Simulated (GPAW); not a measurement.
# Magnetic state of ScFeGe from several starts, part 2 of 2

Wanted: the moments of ScFeGe and the energy of each order that was tried.

GPAW 26.7.0; PBE; plane waves with GPAW's PAW setups, scalar-relativistic.

So far. Step 2 (Start 1: ferro +++): After 28 cycles the largest moment stands at 2.09 μB.

**3. Start 2: ferri ++-**

An opposed order shows whether the pairs that it reverses prefer unlike signs.

Contents of order2.py:

```python
import json
import numpy as np
from ase import Atoms
from ase.parallel import paropen, parprint
from gpaw import GPAW

atoms = Atoms(['Sc', 'Sc', 'Sc', 'Fe', 'Fe', 'Fe', 'Ge', 'Ge', 'Ge'],
    cell=[[6.5852008, 0.0, 0.0],
         [-3.2926004, 5.70295118, 0.0],
         [0.0, 0.0, 3.95167433]],
    scaled_positions=[[0.58396916, 0.0, 0.5],
         [0.41603084, 0.41603084, 0.5],
         [0.0, 0.58396916, 0.5],
         [0.22949099, 0.0, 0.0],
         [0.77050901, 0.77050901, 0.0],
         [0.0, 0.22949099, 0.0],
         [0.0, 0.0, 0.5],
         [0.33333333, 0.66666667, 0.0],
         [0.66666667, 0.33333333, 0.0]],
    pbc=True,
    magmoms=[0.0, 0.0, 0.0, 2.8, 2.8, -2.8, 0.0, 0.0, 0.0])
atoms.calc = GPAW(mode={'name': 'pw', 'ecut': 550},
    xc='PBE',
    kpts={'size': (8, 8, 8), 'gamma': True},
    occupations={'name': 'fermi-dirac', 'width': 0.05},
    convergence={'density': 1e-05, 'energy': 1e-05},
    maxiter=200,
    symmetry={'tolerance': 1e-4},
    txt='order2.txt')
e = atoms.get_potential_energy(force_consistent=True)
res = {'free_energy': e, 'energy_sigma0': atoms.get_potential_energy(), 'fermi_energy': atoms.calc.get_fermi_level()}
res['moments'] = atoms.get_magnetic_moments().tolist()
res['total'] = atoms.get_magnetic_moment()
parprint('site moments (muB):', np.round(res['moments'], 3))
parprint(f"total moment: {res['total']:.3f} muB")
parprint(f'free energy: {e:.6f} eV')
atoms.calc.write('order2.gpw')
with paropen('results.json', 'w') as f:
    json.dump(res, f)
```

Run with:

```bash
> OMP_NUM_THREADS=1 mpirun -n 4 gpaw python order2.py > order2.log
```

The log of the run:

```text
site moments (muB): [-0.036 -0.036 -0.016  1.982  1.982 -1.797 -0.007 -0.005 -0.005]
total moment: 2.035 muB
free energy: -59.584210 eV

--- order2.txt ---
Input parameters:
  mode=PW(ecut=550),
  convergence={'density': 1e-05, 'energy': 1e-05},
  kpts=MonkhorstPack(size=(8, 8, 8), gamma=True),
  maxiter=200,
  occupations=Occupations(name='fermi-dirac', width=0.05),
  symmetry=Symmetry(tolerance=0.0001),
  xc=XC(name='PBE')

Diagonalizing LCAO Hamiltonian
Converting LCAO to pw mode

         Sc
                 Sc
            GeGe     Sc
                     Ge
           Fe   Fe

Atoms  # Å, Bohr magnetons
|   | symbol |         x |        y |        z |    initial magnetic moments |
|---|--------|-----------|----------|----------|-----------------------------|
| 0 |     Sc |  3.845554 | 0.000000 | 1.975837 | ( 0.0000,  0.0000,  0.0000) |
| 1 |     Sc |  1.369823 | 2.372604 | 1.975837 | ( 0.0000,  0.0000,  0.0000) |
| 2 |     Sc | -1.922777 | 3.330348 | 1.975837 | ( 0.0000,  0.0000,  0.0000) |
| 3 |     Fe |  1.511244 | 0.000000 | 0.000000 | ( 0.0000,  0.0000,  2.8000) |
| 4 |     Fe |  2.536978 | 4.394175 | 0.000000 | ( 0.0000,  0.0000,  2.8000) |
| 5 |     Fe | -0.755622 | 1.308776 | 0.000000 | ( 0.0000,  0.0000, -2.8000) |
| 6 |     Ge |  0.000000 | 0.000000 | 1.975837 | ( 0.0000,  0.0000,  0.0000) |
| 7 |     Ge | -0.000000 | 3.801967 | 0.000000 | ( 0.0000,  0.0000,  0.0000) |
| 8 |     Ge |  3.292600 | 1.900984 | 0.000000 | ( 0.0000,  0.0000,  0.0000) |

Unit cell  # Å
| periodic |         x |        y |        z |  lengths |     angles |
|----------|-----------|----------|----------|----------|------------|
|      yes |  6.585201 | 0.000000 | 0.000000 | 6.585201 |  90.000000 |
|      yes | -3.292600 | 5.702951 | 0.000000 | 6.585201 |  90.000000 |
|      yes |  0.000000 | 0.000000 | 3.951674 | 3.951674 | 120.000000 |

Number of symmetries: 4

BZ-sampling:
  Number of BZ points: 512
  Number of IBZ points: 105

  Monkhorst-Pack size: [8, 8, 8]
  Monkhorst-Pack shift: [0.0625, 0.0625, 0.0625]

Plane wave coefficients: 4374
Cutoff: 550.0 eV

Spin-components: 2 (collinear spins)
Bands:           48
Projectors:      51
Spin-degeneracy: 1
Datatype:        complex128

Parallelization:
  kpt:    4
  domain: 1
  band:   1

Density:
  Valence electrons: 69.0
  Components: 2
  Grid points: [36 36 24]
  Charge: 0.0  # |e|

Potential:
  Grid points: [36 36 24]

[... setups left out ...]
Reference energy: -337517.926719  # eV

eigensolver:
  PPCG
  Converge bands: occupied
  niter=2

density mixing:
  MSR1-Mixer
  Pratt-step length: 0.05
  Maximum mixing coefficient: 0.75
  Old densities: 10
  SVD Regularization: 0.005
  Good broyden scale: 1.0
  Trust region scale: 1.0
  Backstep threshold: 4.0
  History deletion threshold: 6.0
  Fourier metric: weight=20.0, sigma=0.015

occupation numbers:
  Fermi-Dirac:
    width: 0.0500  # eV

poisson solver:
  ecut: 4400.0  # eV

xc functional:
  name: PBE with 2 nearest neighbor stencil

convergence criteria:
- Maximum integral of absolute [dens]ity change: 1e-05 electrons / valence electron
- Maximum [total energy] change in last 3 cyles: 1e-05 eV / valence electron
- Maximum integral of absolute [eigenst]ate change: 4e-08 eV^2 / valence electron
maximum number of iterations: 200

SCF iterations
|iter     |      energy | eigst |  dens |  magmom |
|---------|-------------|-------|-------|---------|
|iter:   1|  -60.334380 | +0.83 |       |  +2.8085|
|iter:   2|  -59.698210 | -0.10 | -0.94 |  +2.7597|
|iter:   3|  -59.410531 | -0.77 | -1.08 |  +2.6592|
|iter:   4|  -59.427584 | -0.81 | -1.22 |  +2.4338|
|iter:   5|  -59.459750 | -1.20 | -1.33 |  +2.3645|
|iter:   6|  -59.492351 | -1.48 | -1.40 |  +2.2056|
|iter:   7|  -59.529124 | -1.76 | -1.61 |  +2.0178|
|iter:   8|  -59.539781 | -2.11 | -2.05 |  +1.9695|
|iter:   9|  -59.547691 | -2.27 | -2.35 |  +1.9500|
|iter:  10|  -59.548044 | -2.43 | -2.33 |  +1.9548|
|iter:  11|  -59.546964 | -2.70 | -2.45 |  +1.9631|
|iter:  12|  -59.547077 | -3.22 | -2.81 |  +1.9788|
|iter:  13|  -59.547124c| -3.73 | -2.95 |  +1.9900|
|iter:  14|  -59.547088c| -3.88 | -3.09 |  +2.0011|
|iter:  15|  -59.547199c| -4.12 | -3.18 |  +2.0134|
|iter:  16|  -59.547006c| -4.43 | -3.22 |  +2.0247|
|iter:  17|  -59.547097c| -4.89 | -3.68 |  +2.0283|
|iter:  18|  -59.547065c| -5.05 | -3.59 |  +2.0339|
|iter:  19|  -59.547104c| -5.35 | -3.97 |  +2.0347|
|iter:  20|  -59.547099c| -5.63 | -4.26 |  +2.0352|
|iter:  21|  -59.547107c| -5.88 | -4.57 |  +2.0351|
|iter:  22|  -59.547111c| -6.14 | -4.71 |  +2.0351|
|iter:  23|  -59.547112c| -6.40 | -4.80 |  +2.0353|
|iter:  24|  -59.547114c| -6.66 | -5.16c|  +2.0352|
|iter:  25|  -59.547113c| -6.92 | -5.70c|  +2.0352|
|iter:  26|  -59.547114c| -7.15 | -5.98c|  +2.0352|
|iter:  27|  -59.547114c| -7.36 | -5.98c|  +2.0352|
|iter:  28|  -59.547114c| -7.54c| -6.26c|  +2.0352|

Converged in 28 steps
Energy contributions relative to reference atoms: (reference = -337517.926719)

Energy contributions:
  Kinetic:          60.071295
  Coulomb:         -52.283992
  Zero:              0.598835
  External:          0.000000
  Xc:              -67.896157
  Entropy:          -0.074191
  Spinorbit:         0.000000
  ----------------------------
  Free energy:     -59.584210
  Extrapolated:    -59.547114

dipole moment: (-27.518900, -47.717928, -54.606794)  # |e|*Ang

Total magnetic moment: (0.000000, 0.000000, 2.035205)

Local magnetic moments
|        x |        y |         z |
|----------|----------|-----------|
| 0.000000 | 0.000000 | -0.036067 |  # Sc   0
| 0.000000 | 0.000000 | -0.036067 |  # Sc   1
| 0.000000 | 0.000000 | -0.015564 |  # Sc   2
| 0.000000 | 0.000000 |  1.982056 |  # Fe   3
| 0.000000 | 0.000000 |  1.982056 |  # Fe   4
| 0.000000 | 0.000000 | -1.797160 |  # Fe   5
| 0.000000 | 0.000000 | -0.006832 |  # Ge   6
| 0.000000 | 0.000000 | -0.004802 |  # Ge   7
| 0.000000 | 0.000000 | -0.004802 |  # Ge   8

Fermi level: 8.149
Eigenvalues  # (at kpt = [0.000, 0.000, 0.000])
| band index |      eig [eV] | occ [0-1] |      eig [eV] | occ [0-1] |
|------------|---------------|-----------|---------------|-----------|
|          0 |       -41.120 |     1.000 |       -41.139 |     1.000 |
|        ... |               |           |               |           |
|         26 |         6.231 |     1.000 |         7.014 |     1.000 |
|         27 |         6.343 |     1.000 |         7.155 |     1.000 |
|         28 |         6.920 |     1.000 |         7.232 |     1.000 |
|         29 |         6.949 |     1.000 |         7.428 |     1.000 |
|         30 |         7.152 |     1.000 |         7.869 |     0.996 |
|         31 |         7.471 |     1.000 |         7.897 |     0.994 |
|         32 |         7.875 |     0.996 |         8.043 |     0.893 |
|         33 |         8.147 |     0.512 |         8.321 |     0.031 |
|         34 |         8.287 |     0.060 |         8.759 |     0.000 |
|         35 |         8.371 |     0.012 |         8.770 |     0.000 |
|         36 |         8.521 |     0.001 |         8.809 |     0.000 |
|         37 |         9.084 |     0.000 |         9.168 |     0.000 |
|         38 |         9.181 |     0.000 |         9.351 |     0.000 |
|         39 |         9.680 |     0.000 |         9.760 |     0.000 |
|         40 |         9.708 |     0.000 |         9.844 |     0.000 |
|        ... |               |           |               |           |
|         47 |        10.963 |     0.000 |        10.969 |     0.000 |

No gap
No difference between direct/indirect transitions
```

Spin moment in the augmentation sphere by atom:

```
atom  spin moment in the augmentation sphere (μB)
 Sc1                                        -0.04
 Sc2                                        -0.04
 Sc3                                        -0.02
 Fe4                                         1.98
 Fe5                                         1.98
 Fe6                                        -1.80
 Ge7                                        -0.01
 Ge8                                         0.00
 Ge9                                         0.00
```

Numbers from this step:

| Item | Value |
| --- | --- |
| magnetization | 2.035 μB |
| final state | ferrimagnetic |

It lies 28.2 meV a seeded atom over the first start, and its largest moment is 1.98 μB against 2.09 μB.

**4. Start 3: no spin polarisation**

A run without seeds gives the energy of the state without moments.

nospin.py is the script of step 3 with these lines changed:

```diff
@@ -19,4 +19,3 @@
          [0.66666667, 0.33333333, 0.0]],
-    pbc=True,
-    magmoms=[0.0, 0.0, 0.0, 2.8, 2.8, -2.8, 0.0, 0.0, 0.0])
+    pbc=True)
 atoms.calc = GPAW(mode={'name': 'pw', 'ecut': 550},
@@ -28,11 +27,7 @@
     symmetry={'tolerance': 1e-4},
-    txt='order2.txt')
+    txt='nospin.txt')
 e = atoms.get_potential_energy(force_consistent=True)
 res = {'free_energy': e, 'energy_sigma0': atoms.get_potential_energy(), 'fermi_energy': atoms.calc.get_fermi_level()}
-res['moments'] = atoms.get_magnetic_moments().tolist()
-res['total'] = atoms.get_magnetic_moment()
-parprint('site moments (muB):', np.round(res['moments'], 3))
-parprint(f"total moment: {res['total']:.3f} muB")
 parprint(f'free energy: {e:.6f} eV')
-atoms.calc.write('order2.gpw')
+atoms.calc.write('nospin.gpw')
 with paropen('results.json', 'w') as f:
```

Run with:

```bash
> OMP_NUM_THREADS=1 mpirun -n 4 gpaw python nospin.py > nospin.log
```

The log of the run:

```text
free energy: -59.069754 eV

--- nospin.txt ---
Input parameters:
  mode=PW(ecut=550),
  convergence={'density': 1e-05, 'energy': 1e-05},
  kpts=MonkhorstPack(size=(8, 8, 8), gamma=True),
  maxiter=200,
  occupations=Occupations(name='fermi-dirac', width=0.05),
  symmetry=Symmetry(tolerance=0.0001),
  xc=XC(name='PBE')

Diagonalizing LCAO Hamiltonian
Converting LCAO to pw mode

         Sc
                 Sc
[...]
|        ... |               |           |
|         26 |         6.857 |     2.000 |
|         27 |         6.933 |     2.000 |
|         28 |         6.933 |     2.000 |
|         29 |         7.445 |     2.000 |
[...]
|         39 |         9.672 |     0.000 |
|         40 |         9.673 |     0.000 |
|         41 |         9.690 |     0.000 |
|        ... |               |           |
|         45 |        10.841 |     0.000 |

No gap
No difference between direct/indirect transitions


[key lines of the parts left out:]
Free energy:     -59.069754
Converged in 40 steps
dipole moment: (-27.546840, -47.712526, -54.623288)  # |e|*Ang
Fermi level: 7.908
```

This step gave:

```yaml
final_state: non-magnetic (no spin polarisation)
```

It lies 200 meV a seeded atom over the first start.

**5. Energies of the orders**

These are free energies at a smearing of 0.05 eV, so its entropy term is in the differences. They are divided by the number of seeded atoms, so that cells of unlike size compare.

Orders:

```
               start    final state  typed order kept  energy over the lowest (meV a seeded atom)  largest site moment (μB)  net moment (μB a primitive cell)  mesh matched
           ferro +++  ferromagnetic               yes                                           0                     2.093                             5.798           yes
           ferri ++-  ferrimagnetic               yes                                       28.18                     1.982                             2.035           yes
no spin polarisation   non-magnetic                 -                                       199.7                         0                                 0           yes
```

**6. Outcome**

| Item | Value |
| --- | --- |
| lowest state found | ferromagnetic (typed ferro +++) |
| largest site moment | 2.09 μB |
| next state | ferrimagnetic, 28.2 meV a seeded atom higher |
| energy gained by spin polarisation | 200 meV a seeded atom |

In words: The lowest state found is ferromagnetic, reached from the start ferro +++, with moments up to 2.09 μB. The next state costs 28 meV a seeded atom. Forming the largest moments gains far more than ordering them, so they should outlast the ordering temperature. This is the lowest of 3 finished starts, no proof of the ground state.

[Logs and program files are shortened in this print: banners, set-up blocks, solver, clock and traceback lines can be left out without a mark of their own.]

[Logs are printed without paths, hosts, clocks, repeated set-up lines and the standing remarks that a program may print on its own settings, such as how far it seeks lower states.]

[Hosts, paths, dates, database ids (printed as entryN), source tags and the programs' standing remarks are cut or masked in the printed files.]

[Where a cell is said to come from a database of computed structures, the database is the Materials Project.]
